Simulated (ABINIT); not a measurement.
# KI (Fm-3m): a self-consistent loop beyond G0W0, cycle by cycle, part 3 of 3

How far does self-consistency move the gap of KI (Fm-3m)?

ABINIT 10.8.3; PBE and many-body steps on it, plane waves. Known limits of the many-body steps: not at the basis limit; no spin-orbit coupling; coarse k mesh.

So far. Step 11 (evGW, cycle 1): Against G0W0 in ABINIT (2×2×2 mesh, 66 bands, screening to 106.1 eV, Godby-Needs plasmon pole), the gap moves by +0.570 eV. Step 14 (evGW, cycle 2): Against the cycle before, the gap moves by +0.045 eV.

**16. Screening, 2×2×2 mesh, 66 bands, screening to 106.1 eV**

This step: RPA screening on PBE from quasiparticle energies, plane waves, norm-conserving pseudopotentials.

The input, run.abi:

```
acell 3*1.0 Angstrom
rprim 
  0.000000000000 3.532775000000 3.532775000000
  3.532775000000 0.000000000000 3.532775000000
  3.532775000000 3.532775000000 -0.000000000000
ntypat 2
znucl 19 53
natom 2
typat 1 2
xred 
  0.000000000000 0.000000000000 0.000000000000
  0.500000000000 0.500000000000 0.500000000000
pp_dirpath "pseudos"
pseudos "K.upf, I.upf"
ecut 33
ngkpt 2 2 2
nshiftk 1
shiftk 0 0 0
kptopt 1
chksymbreak 0
istwfk *1
occopt 1
irdwfk 1
optdriver 3
nband 66
ecuteps 3.9
inclvkb 2
awtr 1
symchi 1
irdqps 1
gwcalctyp 10
nqptdm 2
qptdm 
  0.5000000000 0.0000000000 0.0000000000
  0.5000000000 0.5000000000 0.0000000000
indata_prefix "in"
outdata_prefix "out"
tmpdata_prefix "tmp"
```

The input, mrgscr.stdin:

```
2
merged
q0_SCR
out_SCR
1
```

Launch:

```console
$ OMP_NUM_THREADS=1 mpirun -n 4 abinit run.abi > log; mrgscr < mrgscr.stdin
```

Numbers of over 12 decimals in the logs are rounded to 6 here.

What it wrote:

```text
.Version 10.8.3 of ABINIT. v10.8.2 released Aug 2026.

 Symmetries : space group Fm -3 m (#225); Bravais cF (face-center cubic)
[... echo of the input left out ...]
== DATASET  1 ==================================================================
-   mpi_nproc: 4, omp_nthreads: 1 (-1 if OMP is not activated)

--- !DatasetInfo
iteration_state: {dtset: 1, }
dimensions: {natom: 2, nkpt: 3, mband: 66, nsppol: 1, nspinor: 1, nspden: 1, mpw: 5434, }
cutoff_energies: {ecut:  33.0, pawecutdg:  -1.0, }
[...]
q-point number  2        q = ( 0.500000, 0.500000, 0.000000) [r.l.u.]
--------------------------------------------------------------------------------
[... chi0 elements left out ...]
  Average fulfillment of the sum rule on Im[epsilon] for q-point    3 :     83.65  [%]

== END DATASET(S) ==============================================================
================================================================================

 -outvars: echo values of variables after computation  --------
           etotal      0.0000000000E+00
            nband          66
             nkpt           3
          spgroup         225
 [... the other variables as echoed above ...]

 Calculation completed.
```

It took 2.8 s on 4 MPI ranks of Arm Neoverse V2, shared host; peak memory 0.15 GiB; 11 s of CPU time.

This step gave:

* plasma frequency: 15.82 eV
* plane waves in the screening matrix: 229

This screening reads the quasiparticle levels of the cycle before.

**17. evGW, cycle 3**

This step: evGW on PBE, plane waves, norm-conserving pseudopotentials.

run.abi, as its differences from that of step 16:

```diff
@@ -23,14 +23,20 @@
 irdwfk 1
-optdriver 3
+optdriver 4
 nband 66
-ecuteps 3.9
-inclvkb 2
-awtr 1
-symchi 1
-irdqps 1
 gwcalctyp 10
-nqptdm 2
-qptdm 
+ecutsigx 33
+symsigma 1
+nkptgw 3
+kptgw 
+  0.0000000000 0.0000000000 0.0000000000
   0.5000000000 0.0000000000 0.0000000000
   0.5000000000 0.5000000000 0.0000000000
+bdgw 
+  1 12
+  1 12
+  1 12
+ecuteps 3.9
+irdscr 1
+ppmodel 1
+irdqps 1
 indata_prefix "in"
```

Launch:

```console
$ OMP_NUM_THREADS=1 mpirun -n 4 abinit run.abi > log
```

What it wrote:

```text
.Version 10.8.3 of ABINIT. v10.8.2 released Aug 2026.

 Symmetries : space group Fm -3 m (#225); Bravais cF (face-center cubic)
[... echo of the input left out ...]
== DATASET  1 ==================================================================
-   mpi_nproc: 4, omp_nthreads: 1 (-1 if OMP is not activated)

--- !DatasetInfo
iteration_state: {dtset: 1, }
dimensions: {natom: 2, nkpt: 3, mband: 66, nsppol: 1, nspinor: 1, nspden: 1, mpw: 5434, }
cutoff_energies: {ecut:  33.0, pawecutdg:  -1.0, }
[...]
Convergence of QP corrections
 >>>>> For spin  1 <<<<<
.  kptgw no:  1; Maximum DeltaE = (  -0.657   0.017) for band index:  1
.  kptgw no:  2; Maximum DeltaE = (   2.393   0.092) for band index:  1
.  kptgw no:  3; Maximum DeltaE = (  -8.754  -0.598) for band index:  1

== END DATASET(S) ==============================================================
================================================================================

 -outvars: echo values of variables after computation  --------
           etotal      0.0000000000E+00
            nband          66
             nkpt           3
          spgroup         225
 [... the other variables as echoed above ...]

 Calculation completed.
```

Run time: 8.4 s. Hardware: 4 MPI ranks; peak memory 0.72 GiB; 33 s of CPU time.

Numbers from this step:

- quasiparticle gap on the points computed: 6.222 eV
- gap of the density functional on the mesh: 3.962 eV
- k of the valence top: 0, 0, 0
- k of the conduction bottom: 0, 0, 0
- least direct quasiparticle gap on the computed points: 6.222 eV

Against the cycle before, the gap moves by −0.001 eV.

**18. The runs together**

Times are wall times on 4 MPI ranks of Arm Neoverse V2, shared host, good to a factor of about two. A run's time includes the screening step that it read.

| run | mesh | bands | screening cutoff (eV) | DFT gap (eV) | gap on the mesh (eV) | direct (eV) | ε∞ used | time |
| --- | --- | --- | --- | --- | --- | --- | --- | --- |
| G0W0 | 2×2×2 | 66 | 106.1 | 3.962 | 5.608 | 5.608 | 3.33 | 6.6 s |
| evGW0, cycle 1 | 2×2×2 | 66 | 106.1 | 3.962 | 5.944 | 5.944 | 3.33 | 12 s |
| evGW0, cycle 2 | 2×2×2 | 66 | 106.1 | 3.962 | 5.828 | 5.828 | 3.33 | 12 s |
| evGW0, cycle 3 | 2×2×2 | 66 | 106.1 | 3.962 | 5.839 | 5.839 | 3.33 | 12 s |
| evGW0, cycle 4 | 2×2×2 | 66 | 106.1 | 3.962 | 5.842 | 5.842 | 3.33 | 12 s |
| evGW, cycle 1 | 2×2×2 | 66 | 106.1 | 3.962 | 6.178 | 6.178 | 2.83 | 14 s |
| evGW, cycle 2 | 2×2×2 | 66 | 106.1 | 3.962 | 6.223 | 6.223 | 2.77 | 14 s |
| evGW, cycle 3 | 2×2×2 | 66 | 106.1 | 3.962 | 6.222 | 6.222 | 2.76 | 14 s |

**19. Outcome**

| Quantity | Value |
| --- | --- |
| G0W0 | 5.608 eV |
| evGW0, cycle 1 | 5.944 eV |
| evGW0, cycle 2 | 5.828 eV |
| evGW0, cycle 3 | 5.839 eV |
| evGW0, cycle 4 | 5.842 eV |
| evGW, cycle 1 | 6.178 eV |
| evGW, cycle 2 | 6.223 eV |
| evGW, cycle 3 | 6.222 eV |
| known limits | not at the basis limit; no spin-orbit coupling; coarse k mesh |

Only the bands that the input lists are updated; the others, empty or deep, keep the functional's energies or take a rigid shift. The evGW loop starts from the last levels of evGW0, so its cycles and time come on top of those. evGW0 ends at 5.84 eV, +0.23 eV from G0W0, after 4 cycles that took 34 s beside the first screening; the last moved the gap by 0.003 eV. evGW ends at 6.22 eV, +0.61 eV from G0W0, after 3 cycles that took 42 s beside the first screening; the last moved the gap by 0.001 eV. The first cycle of evGW0 takes the full correction, without the factor Z, so it overshoots the one-shot value. Bands and cutoff are finite, so the gap is not at the basis limit. The miss can reach some tenths of an eV and take either sign; the mesh is an error of its own. In the G0W0 runs levels were corrected at 1 k point alone, so a gap called «on the mesh» is the least over those, and an edge elsewhere would be missed. The 2×2×2 mesh is coarse for this cell, which bears on the long-range parts of exchange and screening. In the updated screening the q = 0 part is built from Kohn-Sham bands under a rigid shift, the other q from the quasiparticle levels. The many-body steps are scalar-relativistic: spin-orbit coupling is not in them.

[Paths, hosts, dates, memory and timing lines, banners, echoed tables and standing remarks are left out of the program output.]

[Logs are printed without paths, hosts, clocks, repeated set-up lines and the standing remarks that a program may print on its own settings, such as how far it seeks lower states.]

[Runs of the session that timed out or met a known fault of the program may be left out.]

[Hosts, paths, dates, database ids (printed as entryN), source tags and the programs' standing remarks are cut or masked in the printed files.]

[G0W0 gaps are taken among the corrected bands and points alone; a level outside them can change the order at an edge.]

[Where the unnamed code stands beside ABINIT at settings called matched, ABINIT's density can come from a denser mesh and the files from another edition; pairs whose starting gaps differed by over 0.03 eV were left out, so agreement reads better than it is.]
